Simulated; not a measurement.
# The hydrogen interstitial H_i (bond centre, by F) in LiF (Fm-3m) at charge −1

Wanted: the geometry of H_i (bond centre, by F) at charge −1 in LiF (Fm-3m), and the states that it brings. We take a cell of 54 host atoms with 1 H put in.

Calculated with an electronic-structure code; plane-wave PAW DFT, PBEsol and r2SCAN; relaxation and single points of a defect supercell at fixed charge in a uniform background.

### Step 1. Set-up

The cell holds 55 atoms: 27 Li, 27 F and 1 H. Cell: a = 8.499 Å, b = 8.499 Å, c = 8.499 Å, α = 60.0°, β = 60.0°, γ = 60.0°. It derives from LiF (space group Fm-3m). Nearest the centre at fractional (0.417, 0.583, 0.583): H55 at 0.00 Å, F28 at 1.00 Å, Li35 at 1.00 Å, Li29 at 2.24 Å, Li33 at 2.24 Å, Li47 at 2.24 Å, Li51 at 2.24 Å, F16 at 2.24 Å. The cell carries charge −1.

The host's dielectric constants go in as inputs: 2.09 for the electrons alone, 9.46 with the ions, from a response run on this crystal (DFPT, PBEsol) at that run's own cell.

The cell's shortest repeat is 8.5 Å.

### Step 2. Relaxing the atoms, PBEsol

Random displacements of about 0.05 Å break the site symmetry at the start, so that the relaxation can reach a distorted minimum if there is one. Forces are taken at one point at (¼, ¼, ¼). The cell holds 1 electron more than the neutral one, with a uniform background that keeps it neutral on the whole.

qm1.relax/input.yaml reads:

```yaml
crystal:
  lattice:
    - [0.0, 6.00988155, 6.00988155]
    - [6.00988155, 0.0, 6.00988155]
    - [6.00988155, 6.00988155, 0.0]
  atoms:
    - { symbol: Li, position: [0.0, 0.0, 0.0] }
    - { symbol: F, position: [0.16666667, 0.16666667, 0.16666667] }
    - { symbol: Li, position: [0.0, 0.0, 0.33333333] }
    - { symbol: F, position: [0.16666667, 0.16666667, 0.5] }
    - { symbol: Li, position: [0.0, 0.0, 0.66666667] }
    - { symbol: F, position: [0.16666667, 0.16666667, 0.83333333] }
    - { symbol: Li, position: [0.0, 0.33333333, 0.0] }
    - { symbol: F, position: [0.16666667, 0.5, 0.16666667] }
    - { symbol: Li, position: [0.0, 0.33333333, 0.33333333] }
    - { symbol: F, position: [0.16666667, 0.5, 0.5] }
    - { symbol: Li, position: [0.0, 0.33333333, 0.66666667] }
    - { symbol: F, position: [0.16666667, 0.5, 0.83333333] }
    - { symbol: Li, position: [0.0, 0.66666667, 0.0] }
    - { symbol: F, position: [0.16666667, 0.83333333, 0.16666667] }
    - { symbol: Li, position: [0.0, 0.66666667, 0.33333333] }
    - { symbol: F, position: [0.16666667, 0.83333333, 0.5] }
    - { symbol: Li, position: [0.0, 0.66666667, 0.66666667] }
    - { symbol: F, position: [0.16666667, 0.83333333, 0.83333333] }
    - { symbol: Li, position: [0.33333333, 0.0, 0.0] }
    - { symbol: F, position: [0.5, 0.16666667, 0.16666667] }
    - { symbol: Li, position: [0.33333333, 0.0, 0.33333333] }
    - { symbol: F, position: [0.5, 0.16666667, 0.5] }
    - { symbol: Li, position: [0.33333333, 0.0, 0.66666667] }
    - { symbol: F, position: [0.5, 0.16666667, 0.83333333] }
    - { symbol: Li, position: [0.33333333, 0.33333333, 0.0] }
    - { symbol: F, position: [0.5, 0.5, 0.16666667] }
    - { symbol: Li, position: [0.33333333, 0.33333333, 0.33333333] }
    - { symbol: F, position: [0.5, 0.5, 0.5] }
    - { symbol: Li, position: [0.33333333, 0.33333333, 0.66666667] }
    - { symbol: F, position: [0.5, 0.5, 0.83333333] }
    - { symbol: Li, position: [0.33333333, 0.66666667, 0.0] }
    - { symbol: F, position: [0.5, 0.83333333, 0.16666667] }
    - { symbol: Li, position: [0.33333333, 0.66666667, 0.33333333] }
    - { symbol: F, position: [0.5, 0.83333333, 0.5] }
    - { symbol: Li, position: [0.33333333, 0.66666667, 0.66666667] }
    - { symbol: F, position: [0.5, 0.83333333, 0.83333333] }
    - { symbol: Li, position: [0.66666667, 0.0, 0.0] }
    - { symbol: F, position: [0.83333333, 0.16666667, 0.16666667] }
    - { symbol: Li, position: [0.66666667, 0.0, 0.33333333] }
    - { symbol: F, position: [0.83333333, 0.16666667, 0.5] }
    - { symbol: Li, position: [0.66666667, 0.0, 0.66666667] }
    - { symbol: F, position: [0.83333333, 0.16666667, 0.83333333] }
    - { symbol: Li, position: [0.66666667, 0.33333333, 0.0] }
    - { symbol: F, position: [0.83333333, 0.5, 0.16666667] }
    - { symbol: Li, position: [0.66666667, 0.33333333, 0.33333333] }
    - { symbol: F, position: [0.83333333, 0.5, 0.5] }
    - { symbol: Li, position: [0.66666667, 0.33333333, 0.66666667] }
    - { symbol: F, position: [0.83333333, 0.5, 0.83333333] }
    - { symbol: Li, position: [0.66666667, 0.66666667, 0.0] }
    - { symbol: F, position: [0.83333333, 0.83333333, 0.16666667] }
    - { symbol: Li, position: [0.66666667, 0.66666667, 0.33333333] }
    - { symbol: F, position: [0.83333333, 0.83333333, 0.5] }
    - { symbol: Li, position: [0.66666667, 0.66666667, 0.66666667] }
    - { symbol: F, position: [0.83333333, 0.83333333, 0.83333333] }
    - { symbol: H, position: [0.416667, 0.583333, 0.583333] }
  host:
    repeats: [3, 3, 3]
    atoms:
      - { symbol: Li, position: [0.0, 0.0, 0.0] }
      - { symbol: F, position: [0.5, 0.5, 0.5] }
total_charge: -1
basis:
  ecutwfc: 420
  xc_grid: 2
hamiltonian:
  xc: pbesol
  pseudopotentials: { kind: paw, paw: { folder: soft_1 }, xc_functional: pbe }
kpoints:
  mp_grid: { grid: [1, 1, 1], shift: [0.25, 0.25, 0.25] }
scf:
  occupations: { method: fixed }
  max_iter: 80
output:
  forces: true
  charged_corrections:
    epsilon: 2.09
    static_epsilon: 9.46
    defect_position: [0.416667, 0.583333, 0.583333]
relax:
  f_tol: 0.02
  max_steps: 80
  random_displacement: { amplitude: 0.05, seed: 4065 }
checkpoint:
  write: "../qm1.relax.run"
  compress: false
  write_wavefunctions: true
  write_every: 100000
```

On the command line:

```console
dft run input.yaml --threads 4 --pin off --max-ram 7536MiB --backend cpu --events-out ev --progress --plain --runs-dir out
```

Numbers of over 12 decimals in the logs are rounded to 6 here.

The log of the run:

```text
[... repeated set-up lines and file paths are left out, and long positions are rounded to six places ...]
Engine: dft, aarch64-unknown-linux-gnu
Pseudopotentials: kind: paw
Pseudopotential: Li, paw, valence charge 3, recommended cutoff 420 eV (normal), soft_1/Li.paw
Pseudopotential: F, paw, valence charge 7, recommended cutoff 420 eV (normal), soft_1/F.paw
Pseudopotential: H, paw, valence charge 1, recommended cutoff 420 eV (normal), soft_1/H.paw
Functional definition: PBEsol
  exchange = pbesol_x
  correlation = pbesol_c
Crystal: 55 atoms, lattice volume = 434.138 Å³
Basis set: ecut = 420 eV, 8441 PW (Γ), exchange–correlation on 120×120×120 points (8 copies of the dense FFT grid, shifted against one another)
Bands: 191, of which v1, the nominal top of the filled ones, is band 136 counted from 1 (135 counted from 0)
Symmetry: 1 space group operations
k-points: 1
Non-local potential: Li, projectors of the file, l = 0: 3, l = 1: 2, l = 2: 1
Non-local potential: F, projectors of the file, l = 0: 2, l = 1: 2, l = 2: 1
Non-local potential: H, projectors of the file, l = 0: 2, l = 1: 1
PAW form: soft (Blöchl's): semilocal exchange-correlation on the pseudo side does not see the compensation charge
PAW frozen core: F, regenerated for the run's functional, and the local potential with it (the file was generated under x = pbe(κ = 0.804, μ = 0.219515), c = pbe(β = 0.066725))
PAW one-centre angular grid: Li, 110 points (default); XC on 64 Gauss nodes
PAW one-centre angular grid: F, 110 points (default); XC on 64 Gauss nodes
PAW one-centre angular grid: H, 110 points (default); XC on 64 Gauss nodes
Initial density: superposition of atomic densities (chi_scale 0.1, normalization cell, long waves kept (reshape's long-wave potential 0.09 eV rms))
Initial wavefunctions: pseudopotential atomic-orbital guess
Functional: x = pbesol(κ = 0.804, μ = 0.123457), c = pbesol(β = 0.046)
SCF iter   1: F=—  HF=-27174.825469 eV  |F-HF|=—  |Δ(HF+E_count)|=         —  Δρ=7.49e-2  dr2=1.77e1  ethr=3.10e-3  ⟨swp⟩=4.0  Hψ=581  notcnv=0  defer=47
preconditioner: auto → Resta (q_TF=auto, 2.524 Å⁻¹)  ε∞=3.3  [insulator: Δε(μ)=1.707 eV  Ē_g=15.054 eV  n_scr=112 (ndim 8)  ℏωp=22.8 eV  f_vac=0.000  ε∞_Penn≈3.3]
SCF iter   2: F=—  HF=-27173.667257 eV  |F-HF|=—  |Δ(HF+E_count)|=    1.16e0  Δρ=3.57e-2  dr2=3.06e0  ethr=3.10e-3  ⟨swp⟩=2.0  Hψ=289  notcnv=0  defer=47
SCF iter   3: F=—  HF=-27174.173548 eV  |F-HF|=—  |Δ(HF+E_count)|=   5.06e-1  Δρ=2.05e-2  dr2=1.45e0  ethr=1.12e-3  ⟨swp⟩=2.0  Hψ=310  notcnv=0  defer=53
SCF iter   4: F=—  HF=-27174.383600 eV  |F-HF|=—  |Δ(HF+E_count)|=   2.10e-1  Δρ=1.67e-2  dr2=1.37e0  ethr=5.34e-4  ⟨swp⟩=3.0  Hψ=311  notcnv=0  defer=53
SCF iter   5: F=—  HF=-27174.206885 eV  |F-HF|=—  |Δ(HF+E_count)|=   1.77e-1  Δρ=1.89e-3  dr2=1.21e-2  ethr=5.05e-4  ⟨swp⟩=3.0  Hψ=256  notcnv=0  defer=53
SCF iter   6: F=—  HF=-27174.215392 eV  |F-HF|=—  |Δ(HF+E_count)|=   8.51e-3  Δρ=1.04e-3  dr2=4.62e-3  ethr=4.43e-6  ⟨swp⟩=2.0  Hψ=228  notcnv=0  defer=53
SCF iter   7: F=—  HF=-27174.217279 eV  |F-HF|=—  |Δ(HF+E_count)|=   1.89e-3  Δρ=3.97e-4  dr2=5.05e-4  ethr=1.70e-6  ⟨swp⟩=3.0  Hψ=317  notcnv=0  defer=53
SCF iter   8: F=—  HF=-27174.217182 eV  |F-HF|=—  |Δ(HF+E_count)|=   9.69e-5  Δρ=1.12e-4  dr2=5.66e-5  ethr=1.86e-7  ⟨swp⟩=2.0  Hψ=231  notcnv=0  defer=53
SCF iter   9: F=—  HF=-27174.217188 eV  |F-HF|=—  |Δ(HF+E_count)|=   6.38e-6  Δρ=6.01e-5  dr2=2.64e-5  ethr=3.68e-9  ⟨swp⟩=4.0  Hψ=549  notcnv=0
SCF iter  10: F=-27174.217181 eV  HF=-27174.217186 eV  |F-HF|=4.32e-6  |Δ(HF+E_count)|=   2.60e-6  Δρ=2.71e-5  dr2=5.06e-6  ethr=3.68e-9  ⟨swp⟩=2.0  Hψ=539  notcnv=0
SCF 1 converged in 10 iterations: F = -27174.217181 eV  dr2 = 5.06e-6
  greatest PAW one-centre occupation: 1.000 electrons in one spin orbital (limit 2), on the Li atom at site 34 (counted from 0), in its partial waves of l = 0
relax step   1: F+E_penalty+E_count = -27174.21718135 eV  Δ(F+E_penalty+E_count) = +0.000e0 eV  max|allowed force component| = 1.218e1 eV/Å  Δτ_max = 0.0000 Å  (10 SCF iters, dr2 threshold 1.00e-5 eV, accepted)
[... the SCF cycles and remarks between the steps are left out from here to the last step ...]
relax step   2: F+E_penalty+E_count = -27177.25609423 eV  Δ(F+E_penalty+E_count) = -3.039e0 eV  max|allowed force component| = 9.214e0 eV/Å  Δτ_max = 0.1708 Å  (7 SCF iters, dr2 threshold 1.00e-4 eV, accepted)
relax step   3: F+E_penalty+E_count = -27179.61888123 eV  Δ(F+E_penalty+E_count) = -2.363e0 eV  max|allowed force component| = 6.220e0 eV/Å  Δτ_max = 0.1948 Å  (6 SCF iters, dr2 threshold 1.00e-4 eV, accepted)
relax step   4: F+E_penalty+E_count = -27181.01364306 eV  Δ(F+E_penalty+E_count) = -1.395e0 eV  max|allowed force component| = 1.517e0 eV/Å  Δτ_max = 0.1949 Å  (6 SCF iters, dr2 threshold 1.00e-4 eV, accepted)
relax step   5: F+E_penalty+E_count = -27182.00409728 eV  Δ(F+E_penalty+E_count) = -9.905e-1 eV  max|allowed force component| = 5.278e-1 eV/Å  Δτ_max = 0.2000 Å  (6 SCF iters, dr2 threshold 1.00e-4 eV, accepted)
relax step   6: F+E_penalty+E_count = -27182.18081005 eV  Δ(F+E_penalty+E_count) = -1.767e-1 eV  max|allowed force component| = 2.246e-1 eV/Å  Δτ_max = 0.2000 Å  (5 SCF iters, dr2 threshold 1.74e-5 eV, accepted)
relax step   7: F+E_penalty+E_count = -27182.28743030 eV  Δ(F+E_penalty+E_count) = -1.066e-1 eV  max|allowed force component| = 2.677e-1 eV/Å  Δτ_max = 0.2000 Å  (6 SCF iters, dr2 threshold 6.10e-6 eV, accepted)
relax step   8: F+E_penalty+E_count = -27182.41520467 eV  Δ(F+E_penalty+E_count) = -1.278e-1 eV  max|allowed force component| = 4.614e-1 eV/Å  Δτ_max = 0.1993 Å  (6 SCF iters, dr2 threshold 1.30e-5 eV, accepted)
relax step   9: F+E_penalty+E_count = -27182.59810601 eV  Δ(F+E_penalty+E_count) = -1.829e-1 eV  max|allowed force component| = 3.845e-1 eV/Å  Δτ_max = 0.2000 Å  (5 SCF iters, dr2 threshold 1.00e-4 eV, accepted)
relax step  10: F+E_penalty+E_count = -27182.71842798 eV  Δ(F+E_penalty+E_count) = -1.203e-1 eV  max|allowed force component| = 1.164e-1 eV/Å  Δτ_max = 0.2000 Å  (5 SCF iters, dr2 threshold 1.00e-4 eV, accepted)
relax step  11: F+E_penalty+E_count = -27182.75895188 eV  Δ(F+E_penalty+E_count) = -4.052e-2 eV  max|allowed force component| = 2.748e-2 eV/Å  Δτ_max = 0.1849 Å  (7 SCF iters, dr2 threshold 1.24e-6 eV, accepted)
relax step  12: F+E_penalty+E_count = -27182.69674381 eV  Δ(F+E_penalty+E_count) = +6.221e-2 eV  max|allowed force component| = 5.151e-1 eV/Å  Δτ_max = 0.1607 Å  (8 SCF iters, rejected (line search))
SCF iter   1: F=—  HF=-27182.759240 eV  |F-HF|=—  |Δ(HF+E_count)|=         —  Δρ=6.64e-3  dr2=9.61e-2  ethr=4.01e-4  ⟨swp⟩=5.0  Hψ=381  notcnv=0  defer=53
SCF iter   2: F=—  HF=-27182.759916 eV  |F-HF|=—  |Δ(HF+E_count)|=   6.75e-4  Δρ=3.42e-3  dr2=2.64e-2  ethr=3.53e-5  ⟨swp⟩=2.0  Hψ=202  notcnv=0  defer=53
SCF iter   3: F=—  HF=-27182.761449 eV  |F-HF|=—  |Δ(HF+E_count)|=   1.53e-3  Δρ=6.16e-4  dr2=1.00e-3  ethr=9.69e-6  ⟨swp⟩=3.0  Hψ=260  notcnv=0  defer=53
SCF iter   4: F=—  HF=-27182.761211 eV  |F-HF|=—  |Δ(HF+E_count)|=   2.38e-4  Δρ=1.63e-4  dr2=8.68e-5  ethr=3.68e-7  ⟨swp⟩=2.0  Hψ=230  notcnv=0  defer=52
SCF iter   5: F=—  HF=-27182.761579 eV  |F-HF|=—  |Δ(HF+E_count)|=   3.68e-4  Δρ=3.22e-5  dr2=3.69e-6  ethr=3.19e-8  ⟨swp⟩=2.0  Hψ=257  notcnv=0  defer=47
SCF iter   6: F=—  HF=-27182.761580 eV  |F-HF|=—  |Δ(HF+E_count)|=   1.22e-6  Δρ=1.77e-5  dr2=7.79e-7  ethr=1.36e-9  ⟨swp⟩=2.0  Hψ=257  notcnv=0  defer=47
SCF iter   7: F=-27182.761580 eV  HF=-27182.761580 eV  |F-HF|=1.35e-8  |Δ(HF+E_count)|=   1.27e-7  Δρ=4.83e-6  dr2=5.88e-8  ethr=3.68e-11  ⟨swp⟩=2.0  Hψ=578  notcnv=0
SCF 13 converged in 7 iterations: F = -27182.761580 eV  dr2 = 5.88e-8
relax step  13: F+E_penalty+E_count = -27182.76157989 eV  Δ(F+E_penalty+E_count) = -2.628e-3 eV  max|allowed force component| = 8.032e-3 eV/Å  Δτ_max = 0.0467 Å  (7 SCF iters, accepted)
NSCF: frozen V_eff on 1 k-points
the band table was solved once a step of the walk had ended and its energy, with any forces and stress, was formed, with the checks that follow a solve (882 applications of the Hamiltonian). They found nothing against the state; [...]
SCF converged after 7 iterations
Free energy (F): -27182.761580 eV
Harris-Foulkes:  -27182.761580 eV  (|F-HF|=1.35e-8)
Internal energy: -27182.761580 eV  (E = F + TS)
E sigma→0 (E₀):  -27182.761580 eV
Fermi energy:    5.816863 eV
--- Per-component energies (eV) ---
  E_band       = -3124.543198
  E_kinetic    = 5860.983110
  E_local      = -17603.044873  (includes V_loc(G=0)·N_el)
  E_nonlocal   = 1846.006986
  E_hartree    = 6105.061215
  E_xc         = -2337.729119
  E_vxc        = -3020.498765  (∫ρ·V_xc dr)
  E_paw        = -5968.557872  (= ΣΔE_a)
  E_vpaw       = -2418.142301  (= ΣTr[D̂ρ^β])
  E_aug_tail   = 0.025260  (compensation charges beyond the density's cutoff)
  E_ewald      = -15086.652238
  E_core_change = 1.145952  (= ΣΔE_core)
  E_smearing   = -0.000000  (= −TS)
  E_closure    = 0.000000  (closes the sum)
  E_deformation_potential = -15.853672  (in the stress; not in F)
  Σ components = -27182.761580   (vs F -27182.761580, Δ=0.00e0)
--- Forces (eV/Å), atoms counted from 1 ---
  atom   1  Li    -0.00100675    -0.00073109    -0.00034163
  atom   2  F     -0.00044920    -0.00026863    -0.00004017
  [... 9 atoms left out ...]
  atom  12  F     -0.00039812    -0.00014658    -0.00021593
  [... 3 atoms left out ...]
  atom  16  F     -0.00094669    -0.00043703    -0.00010550
  [... 11 atoms left out ...]
  atom  28  F      0.00095758    -0.00247328    -0.00053185
  atom  29  Li     0.00037211    -0.00004151    -0.00109117
  [... 3 atoms left out ...]
  atom  33  Li     0.00120651    -0.00097672    -0.00025723
  atom  34  F     -0.00089621    -0.00326123    -0.00196515
  atom  35  Li    -0.00148293     0.00090725     0.00155451
  [... 11 atoms left out ...]
  atom  47  Li    -0.00000660     0.00308888     0.00060054
  [... 3 atoms left out ...]
  atom  51  Li     0.00081263     0.00128686     0.00195499
  [... 3 atoms left out ...]
  atom  55  H     -0.00179981     0.00803265     0.00561291
  max |Σ_I F_I| component: 3.66e-5 eV/Å
--- Charged-cell corrections in eV (Makov–Payne, q = -1.000 e, ε = 9.460) ---
  F (periodic)     = -27182.761580  (uncorrected; the corrections below are reported, never added to it)
  E_corr1          = +0.290309  (monopole, q²α_M/2εL)
  F Makov-Payne    = -27182.471271  (F + E_corr1; no measured alignment; for a localised charge, not one spread in a band: unchecked)
  no potential alignment in this run, which stands beside a crystal: run the host's input off dft write-host-input, and read the two finished runs by dft place-levels (neither reads a slab, a wire or a sheet, whose cell leaves a vacuum)
--- Band table (eV) ---
  k-point 0: bands = ["-39.4054", "-39.3845", "-39.3841", "-39.3836", [... 183 left out ...] "18.8736", "19.1854", "19.1865", "19.2476"]
--- Relaxed structure (13 steps of the walk, 12 accepted, 0 SCFs on fresh bases) ---
  F+E_penalty+E_count = -27182.76157989 eV   max|allowed force component| = 8.032e-3 eV/Å
  atoms:
    - { symbol: Li, position: [-0.003223, -0.000132, -0.001678] }
    - { symbol: F, position: [0.163662, 0.166706, 0.165176] }
    [... 9 atoms left out ...]
    - { symbol: F, position: [0.162875, 0.500126, 0.833245] }
    [... 3 atoms left out ...]
    - { symbol: F, position: [0.162935, 0.834753, 0.498601] }
    [... 11 atoms left out ...]
    - { symbol: F, position: [0.479799, 0.481807, 0.480512] }
    - { symbol: Li, position: [0.330085, 0.333096, 0.663380] }
    [... 3 atoms left out ...]
    - { symbol: Li, position: [0.330170, 0.664807, 0.331641] }
    - { symbol: F, position: [0.479038, 0.889339, 0.480373] }
    - { symbol: Li, position: [0.338943, 0.664760, 0.663238] }
    [... 11 atoms left out ...]
    - { symbol: Li, position: [0.660327, 0.344236, 0.662180] }
    [... 3 atoms left out ...]
    - { symbol: Li, position: [0.660534, 0.664069, 0.342172] }
    [... 3 atoms left out ...]
    - { symbol: H, position: [0.579469, 0.585126, 0.582982] }
```

Run time: 45 s. Hardware: 4 threads of Arm Neoverse V1, shared host; peak memory 0.8 GiB; 2.7 min of CPU time.

The steps of the relaxation:

| step | energy less that of the first step (eV) | largest force component (eV/Å) |
| --- | --- | --- |
| 1 | 0.0000 | 12.1781 |
| 2 | -3.0389 | 9.2138 |
| 3 | -5.4017 | 6.2198 |
| 4 | -6.7965 | 1.5171 |
| 5 | -7.7869 | 0.5278 |
| 6 | -7.9636 | 0.2246 |
| 7 | -8.0702 | 0.2677 |
| 8 | -8.1980 | 0.4614 |
| 9 | -8.3809 | 0.3845 |
| 10 | -8.5012 | 0.1164 |
| 11 | -8.5418 | 0.0275 |
| 12 | -8.4796 | 0.5151 |
| 13 | -8.5444 | 0.0080 |

Relaxation step 12 was tried and not accepted.

The atoms that moved most (Å, from the sites as typed, ahead of the random displacement, the mean shift of all atoms taken out):

| atom | dx | dy | dz | length |
| --- | --- | --- | --- | --- |
| H55 | 0.011 | 0.980 | 0.983 | 1.388 |
| F28 | -0.225 | -0.235 | -0.237 | 0.402 |
| F34 | 0.221 | -0.241 | 0.204 | 0.385 |
| F30 | 0.219 | 0.203 | -0.240 | 0.383 |
| F46 | -0.220 | 0.197 | 0.196 | 0.355 |
| Li53 | -0.034 | -0.057 | -0.056 | 0.087 |
| Li47 | 0.040 | -0.062 | 0.021 | 0.077 |
| Li51 | 0.039 | 0.020 | -0.059 | 0.073 |

The largest force component ends at 0.0080 eV/Å, within the tolerance of 0.02 eV/Å. The energy fell by 8.54 eV, counted from the randomly displaced start.

Neighbours of H55 at the end:

| atom | distance (Å) |
| --- | --- |
| Li53 | 1.667 |
| Li35 | 1.669 |
| Li51 | 1.671 |
| Li47 | 1.672 |
| F34 | 2.111 |
| F30 | 2.113 |
| F46 | 2.119 |
| F28 | 2.120 |

(Continued in part 2 of 2.)

[Logs are printed without paths, hosts, clocks, repeated set-up lines and the standing remarks that a program may print on its own settings, such as how far it seeks lower states.]

[Hosts, paths, dates, database ids (printed as entryN), source tags and the programs' standing remarks are cut or masked in the printed files.]

[A defect's name tells the site on which it was built; relaxed atoms can leave that site.]

[For some hosts the program warned that the k-mesh of the response run may be too coarse for force constants and the static dielectric constant; such warnings are not shown here.]
